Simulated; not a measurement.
# Preparing CsBr (Pm-3m) as a host crystal, part 2 of 2

Aim: the runs on the perfect crystal CsBr (Pm-3m) that a defect calculation needs first.

Plane-wave PAW DFT, PBE; relaxation of the host's cell and atoms; PAW set soft_1 (the session's first sound run).

So far. Step 3 (Dielectric tensors of the host): The electronic dielectric tensor is isotropic, 2.98. The static dielectric tensor is isotropic, 12.13.

**4. Host on a dense mesh**

This step: plane-wave PAW DFT, PBE; single point of the defect-free host, a test of the k-point sampling; PAW set soft_1.

Contents of dense/input.yaml:

```yaml
crystal:
  lattice:
    - [4.3863135234, 0.0, 0.0]
    - [0.0, 4.3863135234, 0.0]
    - [0.0, 0.0, 4.3863135234]
  atoms:
    - { symbol: Cs, position: [0.0, 0.0, 0.0] }
    - { symbol: Br, position: [0.5, 0.5, 0.5] }
basis:
  ecutwfc: 420
  xc_grid: 2
hamiltonian:
  xc: pbe
  pseudopotentials: { kind: paw, paw: { folder: soft_1 } }
kpoints:
  mp_grid: { grid: [6, 6, 6] }
scf:
  occupations: { method: fermi_dirac, width: 0.01 }
  max_iter: 100
  lower_state_search: "off"
checkpoint:
  write: "../dense.run"
  compress: false
  write_wavefunctions: false
  write_every: 100000
```

Command:

```console
> dft run input.yaml --threads 4 --pin off --max-ram 17899MiB --backend cpu --events-out ev --progress --plain --runs-dir out
```

Numbers of over 12 decimals in the logs are rounded to 6 here.

Log:

```text
[...]
Crystal: 2 atoms, lattice volume = 84.392 Å³
Basis set: ecut = 420 eV, 1647 PW (Γ), exchange–correlation on 60×60×60 points (8 copies of the dense FFT grid, shifted against one another)
Bands: 12, of which v1, the nominal top of the filled ones, is band 8 counted from 1 (7 counted from 0)
Symmetry: 48 space group operations
[...]
k-points: 20 of 216
[...]
SCF iter   1: F=—  HF=-8458.076350 eV  |F-HF|=—  |Δ(HF+E_count)|=         —  Δρ=2.68e-2  dr2=1.18e0  ethr=3.10e-3  ⟨swp⟩=7.4  Hψ=1705  notcnv=0
[...]
SCF iter   7: F=-8457.638385 eV  HF=-8457.638385 eV  |F-HF|=6.98e-9  |Δ(HF+E_count)|=   4.12e-7  Δρ=2.52e-6  dr2=5.23e-9  ethr=6.25e-10  ⟨swp⟩=2.6  Hψ=494  notcnv=0
SCF 1 converged in 7 iterations: F = -8457.638385 eV  dr2 = 5.23e-9
[...]
SCF converged after 7 iterations
Free energy (F): -8457.638385 eV
[...]
Internal energy: -8457.638385 eV  (E = F + TS)
E sigma→0 (E₀):  -8457.638385 eV
Fermi energy:    4.713646 eV
[...]
```

The job ended after 0.54 s (4 threads of Arm Neoverse V1, shared host; peak memory 0.32 GiB; 1.6 s of CPU time).

**5. Defect free supercell at the zone centre**

The supercell is run at the zone centre, to see how far that sampling misses the dense mesh.

System of this step: CsBr (Pm-3m). Symmetry: Pm-3m, No. 221, cubic system. The conventional cell has a = 4.386 Å, b = 4.386 Å, c = 4.386 Å, α = 90.00°, β = 90.00°, γ = 90.00°. Cs has 8 Br at 3.80 Å nearest. Br has 8 Cs at 3.80 Å nearest. Farther neighbours and most contacts between anions are not listed.

Contents of pristine.sampling_gamma/input.yaml:

```yaml
crystal:
  lattice:
    - [0.0, 8.7726270469, 8.7726270469]
    - [8.7726270469, 0.0, 8.7726270469]
    - [8.7726270469, 8.7726270469, 0.0]
  atoms:
    - { symbol: Cs, position: [0.0, 0.0, 0.0] }
    - { symbol: Cs, position: [0.25, 0.25, 0.25] }
    - { symbol: Br, position: [0.125, 0.125, 0.125] }
    - { symbol: Br, position: [0.375, 0.375, 0.375] }
    - { symbol: Cs, position: [0.0, 0.0, 0.5] }
    - { symbol: Cs, position: [0.25, 0.25, 0.75] }
    - { symbol: Br, position: [0.125, 0.125, 0.625] }
    - { symbol: Br, position: [0.375, 0.375, 0.875] }
    - { symbol: Cs, position: [0.0, 0.5, 0.0] }
    - { symbol: Cs, position: [0.25, 0.75, 0.25] }
    - { symbol: Br, position: [0.125, 0.625, 0.125] }
    - { symbol: Br, position: [0.375, 0.875, 0.375] }
    - { symbol: Cs, position: [0.0, 0.5, 0.5] }
    - { symbol: Cs, position: [0.25, 0.75, 0.75] }
    - { symbol: Br, position: [0.125, 0.625, 0.625] }
    - { symbol: Br, position: [0.375, 0.875, 0.875] }
    - { symbol: Cs, position: [0.5, 0.0, 0.0] }
    - { symbol: Cs, position: [0.75, 0.25, 0.25] }
    - { symbol: Br, position: [0.625, 0.125, 0.125] }
    - { symbol: Br, position: [0.875, 0.375, 0.375] }
    - { symbol: Cs, position: [0.5, 0.0, 0.5] }
    - { symbol: Cs, position: [0.75, 0.25, 0.75] }
    - { symbol: Br, position: [0.625, 0.125, 0.625] }
    - { symbol: Br, position: [0.875, 0.375, 0.875] }
    - { symbol: Cs, position: [0.5, 0.5, 0.0] }
    - { symbol: Cs, position: [0.75, 0.75, 0.25] }
    - { symbol: Br, position: [0.625, 0.625, 0.125] }
    - { symbol: Br, position: [0.875, 0.875, 0.375] }
    - { symbol: Cs, position: [0.5, 0.5, 0.5] }
    - { symbol: Cs, position: [0.75, 0.75, 0.75] }
    - { symbol: Br, position: [0.625, 0.625, 0.625] }
    - { symbol: Br, position: [0.875, 0.875, 0.875] }
basis:
  ecutwfc: 420
  xc_grid: 2
hamiltonian:
  xc: pbe
  pseudopotentials: { kind: paw, paw: { folder: soft_1 } }
kpoints:
  mp_grid: { grid: [1, 1, 1] }
scf:
  occupations: { method: fermi_dirac, width: 0.01 }
  max_iter: 100
  lower_state_search: "off"
checkpoint:
  write: "../pristine.sampling_gamma.run"
  compress: false
  write_wavefunctions: false
  write_every: 100000
```

Log:

```text
[...]
Crystal: 32 atoms, lattice volume = 1350.265 Å³
Basis set: ecut = 420 eV, 26469 PW (Γ), exchange–correlation on 180×180×180 points (8 copies of the dense FFT grid, shifted against one another)
Bands: 160, of which v1, the nominal top of the filled ones, is band 128 counted from 1 (127 counted from 0)
Symmetry: 768 space group operations
[...]
k-points: 1
[...]
SCF iter   1: F=—  HF=-135328.949027 eV  |F-HF|=—  |Δ(HF+E_count)|=         —  Δρ=2.66e-2  dr2=1.86e1  ethr=3.10e-3  ⟨swp⟩=12.0  Hψ=896  notcnv=0  defer=3
[...]
SCF iter   5: F=—  HF=-135322.011614 eV  |F-HF|=—  |Δ(HF+E_count)|=   6.07e-3  Δρ=1.27e-4  dr2=3.22e-4  ethr=2.15e-6  ⟨swp⟩=2.0  Hψ=258  notcnv=0  defer=11
automatic band count: iteration 5 solves 148 bands in place of 160: the levels show a gap, and the empty bands left out lie too high to hold charge; the band table lists the bands solved (type scf.n_extra_bands for more)
SCF iter   6: F=—  HF=-135322.011876 eV  |F-HF|=—  |Δ(HF+E_count)|=   2.62e-4  Δρ=2.00e-5  dr2=4.53e-6  ethr=1.26e-7  ⟨swp⟩=3.0  Hψ=242  notcnv=0  defer=11
[...]
SCF iter   8: F=-135322.012597 eV  HF=-135322.012597 eV  |F-HF|=1.19e-9  |Δ(HF+E_count)|=   1.60e-7  Δρ=2.79e-7  dr2=8.34e-10  ethr=3.91e-11  ⟨swp⟩=3.0  Hψ=314  notcnv=0
SCF 1 converged in 8 iterations: F = -135322.012597 eV  dr2 = 8.34e-10
[...]
SCF converged after 8 iterations
Free energy (F): -135322.012597 eV
[...]
Internal energy: -135322.012597 eV  (E = F + TS)
E sigma→0 (E₀):  -135322.012597 eV
Fermi energy:    4.720781 eV
[...]
```

It took 4.9 s on 4 threads; peak memory 1.2 GiB.

**6. Outcome**

```json
{
  "primitive cell vectors, lengths": "4.386, 4.386, 4.386 Å",
  "electronic dielectric constant": "2.98",
  "static dielectric constant": "12.13",
  "gap on the k-mesh of the response run (PBEsol)": "4.08 eV",
  "energy an atom at the zone centre alone less that on the dense mesh": "0.006 eV"
}
```

In words: Step 2: The cell grew by 4.3 % in volume. The k-mesh can miss the band edges, so this gap is an upper bound at this level. All at zero temperature.

[Logs are printed without paths, hosts, clocks, repeated set-up lines and the standing remarks that a program may print on its own settings, such as how far it seeks lower states.]

[Hosts, paths, dates, database ids (printed as entryN), source tags and the programs' standing remarks are cut or masked in the printed files.]

[Runs of the host that timed out are not shown.]

[For some hosts the program warned that the k-mesh of the response run may be too coarse for force constants and the static dielectric constant; such warnings are not always shown.]
